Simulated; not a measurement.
**A failed many-body run on Ag2S (P2_1/c)**

What is wrong with this input for Ag2S (P2_1/c)?

Program: an electronic-structure code. Level of theory: G0W0 on LDA, plane waves, PAW. Results are calculated unless marked as measured.

In doubt: one-shot GW on d or f shells is unsure, so the values of those runs are not to be relied on.

### Step 1. The starting structure

Symmetry: P2_1/c, No. 14, monoclinic system. Conventional cell: a = 4.231 Å, b = 6.930 Å, c = 8.290 Å, α = 90.00°, β = 110.70°, γ = 90.00°. Nearest to Ag lie 3 S at 2.48 to 3.03 Å. Ag has 4 S at 2.55 to 2.99 Å nearest. Nearest to S lie 7 Ag at 2.48 to 3.03 Å. Farther neighbours and most contacts between anions are not listed.

The cell and positions come from the Crystallography Open Database and are kept as given unless a step says otherwise. The default PAW set here is soft_2. Its files were made with PBE.

### Step 2. First try

input.yaml reads:

```yaml
crystal:
  lattice:
    - [4.231, 0.0, 0.0]
    - [0.0, 6.93, 0.0]
    - [-2.9302236439, 0.0, 7.7552644279]
  atoms:
    - { symbol: Ag, position: [0.4562, 0.9831, 0.6925] }
    - { symbol: Ag, position: [0.5438, 0.4831, 0.8075] }
    - { symbol: Ag, position: [0.5438, 0.0169, 0.3075] }
    - { symbol: Ag, position: [0.4562, 0.5169, 0.1925] }
    - { symbol: Ag, position: [0.8535, 0.6787, 0.5638] }
    - { symbol: Ag, position: [0.1465, 0.1787, 0.9362] }
    - { symbol: Ag, position: [0.1465, 0.3213, 0.4362] }
    - { symbol: Ag, position: [0.8535, 0.8213, 0.0638] }
    - { symbol: S, position: [0.2388, 0.762, 0.8694] }
    - { symbol: S, position: [0.7612, 0.262, 0.6306] }
    - { symbol: S, position: [0.7612, 0.238, 0.1306] }
    - { symbol: S, position: [0.2388, 0.738, 0.3694] }
kpoints:
  mp_grid: { grid: [2, 2, 2] }
hamiltonian:
  xc: lda
scf:
  occupations: { method: fixed }
gw:
  n_empty_bands: 369
  ecut_chi: 80
  qp_bands: [v4, c4]
  qp_kpoints: band_edges
  screening: { model: contour_deformation }
```

On the command line:

```console
dft run input.yaml --threads 3 --pin off --max-ram 92160MiB --backend cuda --events-out ev --progress --plain --runs-dir out --devices 1 --max-vram 13GiB
```

Numbers of over 12 decimals in the logs are rounded to 6 here.

The program printed:

```text
GPUs: using 1 of 1 available (devices: 1).
Engine: dft, x86_64-unknown-linux-gnu
Pseudopotentials: kind: paw
Pseudopotential: Ag, paw, valence charge 19, recommended cutoff 420 eV (normal), Ag.paw
Pseudopotential: S, paw, valence charge 6, recommended cutoff 420 eV (normal), S.paw
Functional definition: SPW92
  exchange = slater_x
  correlation = pw_c
device memory: the entry about to start is reckoned to put 4.4 GiB on a device that reports 25.1 GiB free (of which the cap on the GPU budget leaves the run 13.0 GiB)
GPU FFT provider: cuFFT
GPU libraries: cuBLAS 13.8.2, cuFFT 12.4.0, cuSOLVER 12.3.4
Crystal: 12 atoms, lattice volume = 227.391 Å³
Basis set: ecut = 420 eV, 4439 PW (Γ)
Bands: 106, of which v1, the nominal top of the filled ones, is band 88 counted from 1 (87 counted from 0)
Symmetry: 4 space group operations
Space group: P21/c (ITA 14), of the structure as read, at distance tolerance 6.1e-5 Å
k-points: 8
Non-local potential: Ag, projectors of the file, l = 0: 3, l = 1: 2, l = 2: 2, l = 3: 1
Non-local potential: S, projectors of the file, l = 0: 2, l = 1: 2, l = 2: 2
PAW form: soft (Blöchl's): semilocal exchange-correlation on the pseudo side does not see the compensation charge
PAW frozen core: Ag, regenerated for the run's functional, and the local potential with it (the file was generated under x = pbe(κ = 0.804, μ = 0.219515), c = pbe(β = 0.066725))
PAW frozen core: S, regenerated for the run's functional, and the local potential with it (the file was generated under x = pbe(κ = 0.804, μ = 0.219515), c = pbe(β = 0.066725))
PAW one-centre angular grid: Ag, 590 points (default); XC on 64 Gauss nodes
PAW one-centre angular grid: S, 110 points (default); XC on 64 Gauss nodes
Initial density: superposition of atomic densities (neutral atoms: chi_scale 0, normalization atom), corrected by the library's trained network
Initial wavefunctions: pseudopotential atomic-orbital guess
GPU buffer pool allocated for 86400 grid points (all kernels)
GPU transforms: local potential and band sums: pruned to the plane-wave sphere, on 30×48×60
Functional: x = slater, c = lda
SCF iter   1: F=—  HF=-63142.105773 eV  |F-HF|=—  |Δ(HF+E_count)|=         —  Δρ=1.29e-2  dr2=3.35e-1  ethr=1.77e-3  ⟨swp⟩=4.2  Hψ=2421  notcnv=0  defer=117
preconditioner: auto → Resta (q_TF=auto, 2.614 Å⁻¹)  ε∞=9.3  [insulator: Δε(μ)=0.585 eV  Ē_g=9.026 eV  n_scr=72 (ndim 8)  ℏωp=26.1 eV  f_vac=0.002  ε∞_Penn≈9.3]
SCF iter   2: F=—  HF=-63142.018893 eV  |F-HF|=—  |Δ(HF+E_count)|=   8.69e-2  Δρ=4.37e-3  dr2=3.07e-2  ethr=1.90e-4  ⟨swp⟩=2.1  Hψ=1332  notcnv=0  defer=128
SCF iter   3: F=—  HF=-63142.010369 eV  |F-HF|=—  |Δ(HF+E_count)|=   8.52e-3  Δρ=1.93e-3  dr2=6.37e-3  ethr=1.74e-5  ⟨swp⟩=2.2  Hψ=1048  notcnv=0  defer=128
SCF iter   4: F=—  HF=-63142.008406 eV  |F-HF|=—  |Δ(HF+E_count)|=   1.96e-3  Δρ=2.75e-4  dr2=1.78e-4  ethr=3.62e-6  ⟨swp⟩=2.0  Hψ=1173  notcnv=0  defer=128
SCF iter   5: F=—  HF=-63142.008388 eV  |F-HF|=—  |Δ(HF+E_count)|=   1.77e-5  Δρ=1.00e-4  dr2=2.24e-5  ethr=1.01e-7  ⟨swp⟩=2.0  Hψ=1156  notcnv=0  defer=106
SCF iter   6: F=—  HF=-63142.008386 eV  |F-HF|=—  |Δ(HF+E_count)|=   2.76e-6  Δρ=4.41e-5  dr2=4.11e-6  ethr=1.27e-8  ⟨swp⟩=2.4  Hψ=1383  notcnv=0  defer=106
SCF iter   7: F=—  HF=-63142.008385 eV  |F-HF|=—  |Δ(HF+E_count)|=   6.95e-7  Δρ=8.97e-6  dr2=2.52e-7  ethr=2.33e-9  ⟨swp⟩=2.0  Hψ=1236  notcnv=0  defer=106
SCF iter   8: F=-63142.008385 eV  HF=-63142.008385 eV  |F-HF|=7.61e-9  |Δ(HF+E_count)|=   1.35e-8  Δρ=2.80e-6  dr2=2.19e-8  ethr=5.68e-11  ⟨swp⟩=8.8  Hψ=3078  notcnv=0
SCF 1 converged in 8 iterations: F = -63142.008385 eV  dr2 = 2.19e-8
[...]
device memory: the entry about to start is reckoned to put 5.5 GiB (of the 5.6 GiB reckoned in all, the device holds 0.1 GiB already) on a device that reports 35.9 GiB free (of which the cap on the GPU budget leaves the run 12.9 GiB)
NSCF: frozen V_eff on 8 k-points
[...]
device memory: the entry about to start is reckoned to put 5.1 GiB on a device that reports 36.6 GiB free (of which the cap on the GPU budget leaves the run 13.0 GiB)
NSCF: frozen V_eff on 8 k-points
G₀W₀ screening: q 1/8
[... further progress lines ...]
device memory: the entry about to start is reckoned to put 1.3 GiB on a device that reports 35.7 GiB free (of which the cap on the GPU budget leaves the run 13.0 GiB)
NSCF: frozen V_eff on 1 k-points
device memory: the entry about to start is reckoned to put 1.3 GiB on a device that reports 35.4 GiB free (of which the cap on the GPU budget leaves the run 13.0 GiB)
NSCF: frozen V_eff on 1 k-points
SCF converged after 8 iterations
Free energy (F): -63142.008385 eV
Harris-Foulkes:  -63142.008385 eV  (|F-HF|=7.61e-9)
Internal energy: -63142.008385 eV  (E = F + TS)
E sigma→0 (E₀):  -63142.008385 eV
Fermi energy:    11.715018 eV
--- Per-component energies (eV) ---
  E_band       = -2483.401848
  E_kinetic    = 4644.677980
  E_local      = -22250.646187  (includes V_loc(G=0)·N_el)
  E_nonlocal   = 823.296382
  E_hartree    = 9928.807111
  E_xc         = -1845.119844
  E_vxc        = -2215.674702  (∫ρ·V_xc dr)
  E_paw        = -32447.700111  (= ΣΔE_a)
  E_vpaw       = -3342.660502  (= ΣTr[D̂ρ^β])
  E_aug_tail   = 0.002072  (compensation charges beyond the density's cutoff)
  E_ewald      = -22001.737038
  E_core_change = 6.411250  (= ΣΔE_core)
  E_smearing   = -0.000000  (= −TS)
  E_closure    = -0.000000  (closes the sum)
  Σ components = -63142.008385   (vs F -63142.008385, Δ=0.00e0)
--- Band table (eV; the first three rows and the last of 8) ---
  k-point 0: bands = [... 84 lower, 11.0073, 11.1628, 11.6416, 11.7150, 12.3147, 12.5830, 14.0756, 14.5594, ... 14 higher]
  k-point 1: bands = [... 84 lower, 11.0235, 11.0235, 11.4416, 11.4416, 13.2153, 13.2153, 14.0889, 14.0889, ... 14 higher]
  k-point 2: bands = [... 84 lower, 11.1957, 11.1957, 11.6424, 11.6424, 12.8141, 12.8141, 13.2035, 13.2035, ... 14 higher]
  k-point 7: bands = [... 84 lower, 11.0221, 11.0221, 11.0953, 11.0953, 13.9397, 13.9397, 14.5769, 14.5769, ... 14 higher]
--- G₀W₀: contour deformation, 8 samples at zero and on the imaginary axis and 1 off it, 8 q-points, 369 empty bands' worth ---
  eigenvalues of the whole cell's RPA ε∞ on this k-mesh (on a slab, of 1 + 4πα/V) = 19.9253, 25.5105, 34.6682; static W/v taken at q = 0 is 0.038176
  bands read: the sum over 457 bands ends inside a degenerate multiplet in 6 slots, whose members it reads at an even weight; the widest, k=1: bands 457 to 458 (counted from 1) at 1/2 each
  gw.qp_kpoints: band_edges: 8 of 8 stored k-points solved, in 1 pass; an edge of the gap read off the rows below is read off those points alone
  `?` marks the rows in doubt; gw_qp.tsv's column doubts and the gw_qp event give each row's grounds
    ik  band        ε_KS         Σx   Σc(E_QP)       V_xc       Z   E_QP_lin       E_QP  E_QP is
     0    85     11.0073   -24.1801     3.0572   -21.1434  0.7250    11.0278    11.0278  root
     0    86     11.1628   -26.3977     3.5258   -22.8884  0.7225    11.1798    11.1794  root
     0    87     11.6416   -26.3815     3.4615   -22.9380  0.7253    11.6597    11.6597  root
     0    88     11.7150   -25.2696     2.8713   -22.4814  0.7323    11.7979    11.7982  root
     0    89     12.3147   -20.2561    -1.5242   -22.1754  0.7424    12.7151    12.7098  root
     0    90     12.5830   -11.1213    -3.6053   -15.1845  0.7656    13.0505    13.0411  root
     0    91     14.0756   -10.0839    -4.0217   -14.5375  0.7509    14.5162    14.5074  root
     0    92     14.5594   -12.2324    -4.2381   -17.0353  0.7505    15.1514    15.1243  root ?
     1    85     11.0235   -24.0791     3.0289   -21.0706  0.7233    11.0439    11.0439  root
     1    86     11.0235   -24.0791     3.0289   -21.0706  0.7233    11.0439    11.0439  root
     1    87     11.4416   -25.5200     3.3825   -22.1476  0.7230    11.4517    11.4517  root
     1    88     11.4416   -25.5200     3.3825   -22.1476  0.7230    11.4517    11.4517  root
     1    89     13.2153   -13.9291    -3.1356   -17.5274  0.7481    13.6886    13.6780  root
     1    90     13.2153   -13.9291    -3.1356   -17.5274  0.7481    13.6886    13.6780  root
     1    91     14.0889   -10.5932    -4.0178   -15.0903  0.7483    14.5722    14.5682  root
[...]
7    88     11.0953   -24.9932     3.1505   -21.8650  0.7246    11.1175    11.1175  root
     7    89     13.9397   -10.6811    -3.9276   -15.0843  0.7528    14.4262    14.4153  root
     7    90     13.9397   -10.6811    -3.9276   -15.0843  0.7528    14.4262    14.4153  root
     7    91     14.5769   -11.2030    -3.8946   -15.5707  0.7593    15.0571    15.0500  root
     7    92     14.5769   -11.2030    -3.8946   -15.5707  0.7593    15.0571    15.0500  root
```

Run time: 20 s. Hardware: 1 × NVIDIA H100 80GB HBM3 (shared by 6 runs) with 3 threads of AMD EPYC 7R13 (Zen 3), shared host; peak memory 1.6 GiB.

**What went wrong?**

The run ended normally, though the input holds a fault or crude settings.

The fault: G0W0 on a mesh far too coarse. So few points can't sample the density or the screening, and the band edges may lie elsewhere in the zone.

It printed a gap of 0.91 eV, which is an artefact of the settings.

### Step 3. A better input

G0W0 replaces the xc potential by the self-energy, built once from these orbitals. Only a window of levels is corrected, while the sums run over the empty bands that the input names.

input.yaml, as its differences from that of step 2:

```diff
@@ -19,3 +19,3 @@
 kpoints:
-  mp_grid: { grid: [2, 2, 2] }
+  mp_grid: { grid: [4, 2, 2] }
 hamiltonian:
@@ -25,4 +25,4 @@
 gw:
-  n_empty_bands: 369
-  ecut_chi: 80
+  n_empty_bands: 485
+  ecut_chi: 96
   qp_bands: [v4, c4]
```

The program printed:

```text
GPUs: using 1 of 1 available (devices: 1).
[...]
GPU FFT provider: cuFFT
GPU libraries: cuBLAS 13.8.2, cuFFT 12.4.0, cuSOLVER 12.3.4
Crystal: 12 atoms, lattice volume = 227.391 Å³
Basis set: ecut = 420 eV, 4439 PW (Γ)
Bands: 106, of which v1, the nominal top of the filled ones, is band 88 counted from 1 (87 counted from 0)
[... 1 set-up line as in the run before ...]
[...]
k-points: 12 of 16
[...]
GPU buffer pool allocated for 86400 grid points (all kernels)
[...]
SCF iter   1: F=—  HF=-63142.806910 eV  |F-HF|=—  |Δ(HF+E_count)|=         —  Δρ=1.24e-2  dr2=3.24e-1  ethr=1.77e-3  ⟨swp⟩=4.2  Hψ=3539  notcnv=0  defer=177
[...]
SCF iter   8: F=-63142.710619 eV  HF=-63142.710619 eV  |F-HF|=8.72e-9  |Δ(HF+E_count)|=   8.73e-8  Δρ=3.22e-6  dr2=2.55e-8  ethr=5.68e-11  ⟨swp⟩=1.2  Hψ=3270  notcnv=0
SCF 1 converged in 8 iterations: F = -63142.710619 eV  dr2 = 2.55e-8
[...]
0    85     10.9912   -24.4014     3.0300   -21.2644  0.7233    10.8837    10.8842  root
     0    86     11.1481   -26.4359     3.3399   -22.9916  0.7291    11.0448    11.0437  root
     0    87     11.6108   -26.0753     2.9882   -23.0236  0.7310    11.5471    11.5473  root
     0    88     11.7021   -25.4582     2.8437   -22.5647  0.7308    11.6523    11.6524  root
     0    89     12.3007   -20.3978    -1.4938   -22.2173  0.7441    12.6301    12.6264  root
     0    90     12.5837   -11.2782    -3.5002   -15.1823  0.7668    12.9949    12.9876  root
     0    91     14.0798   -10.3836    -3.7806   -14.5486  0.7598    14.4711    14.4640  root
     0    92     14.5540   -12.4678    -4.0700   -17.0565  0.7524    15.0921    15.0727  root
[...]
11    89     13.9360   -10.7578    -3.8964   -15.0906  0.7567    14.3825    14.3723  root
    11    90     13.9360   -10.7578    -3.8964   -15.0906  0.7567    14.3825    14.3723  root
    11    91     14.5671   -11.2588    -3.8944   -15.5822  0.7544    15.0046    14.9960  root
    11    92     14.5671   -11.2588    -3.8944   -15.5822  0.7544    15.0046    14.9960  root
[key lines of the parts left out:]
SCF converged after 8 iterations
Free energy (F): -63142.710619 eV
Fermi energy:    11.702115 eV
```

Wall time 56 s (1 × NVIDIA H100 80GB HBM3 (shared by 6 runs) with 3 threads); peak memory 2.2 GiB.

This step gave:

* bands summed: 573
* RPA ε∞ on this mesh (eigenvalues): 15.81, 16.89, 23.91
* plane waves in the screening matrix: 501
* q-points in the mesh: 16
* G0W0 gap on the mesh: 0.9740 eV
* k of the valence top: 0, 0, 0
* k of the conduction bottom: 0, 0, 0
* starting gap on the mesh: 0.5986 eV
* Z at the valence top: 0.7308
* Z at the conduction bottom: 0.7441
* least direct G0W0 gap on the computed points: 0.9740 eV

The gap on the mesh goes from 0.60 eV to 0.97 eV, a correction of +0.38 eV. Between the two edge states, bare exchange in place of the xc potential would open the gap by 4.71 eV, and correlation takes back 4.34 eV.

### Step 4. Results

```yaml
first_try: converged after 20 s
better_run: G0W0 gap on the mesh 0.97 eV (4×2×2 mesh, 485 empty bands, screening to 96 eV)
```

**Reading.** The second run differs in: mesh, empty bands and screening cutoff (eV). Bands and cutoff are finite, so the gap is not at the basis limit. The miss can reach some tenths of an eV and take either sign; the mesh is an error of its own. The 4×2×2 mesh is coarse for this cell (its supercell is 14 Å along the shortest edge). The RPA ε∞ on it, from the LDA start, is 15.81, 16.89 and 23.91; such meshes misread the long-range screening, most where the gap is narrow. A d shell, filled or nearly so, lies near the gap. One-shot GW converges very slowly in bands there, not always from below, and on a semilocal start the gap tends to come out low; starts rich in exact exchange can overshoot instead. The many-body steps are scalar-relativistic: spin-orbit coupling is not in them.

[Paths, hosts, dates, memory and timing lines, banners, echoed tables and standing remarks are left out of the program output.]

[Logs are printed without paths, hosts, clocks, repeated set-up lines and the standing remarks that a program may print on its own settings, such as how far it seeks lower states.]

[Runs of the session that timed out or met a known fault of the program may be left out.]

[Cells called generated may have been cut or substituted from an entry of the Crystallography Open Database or the Materials Project.]

[Hosts, paths, dates, database ids (printed as entryN), source tags and the programs' standing remarks are cut or masked in the printed files.]
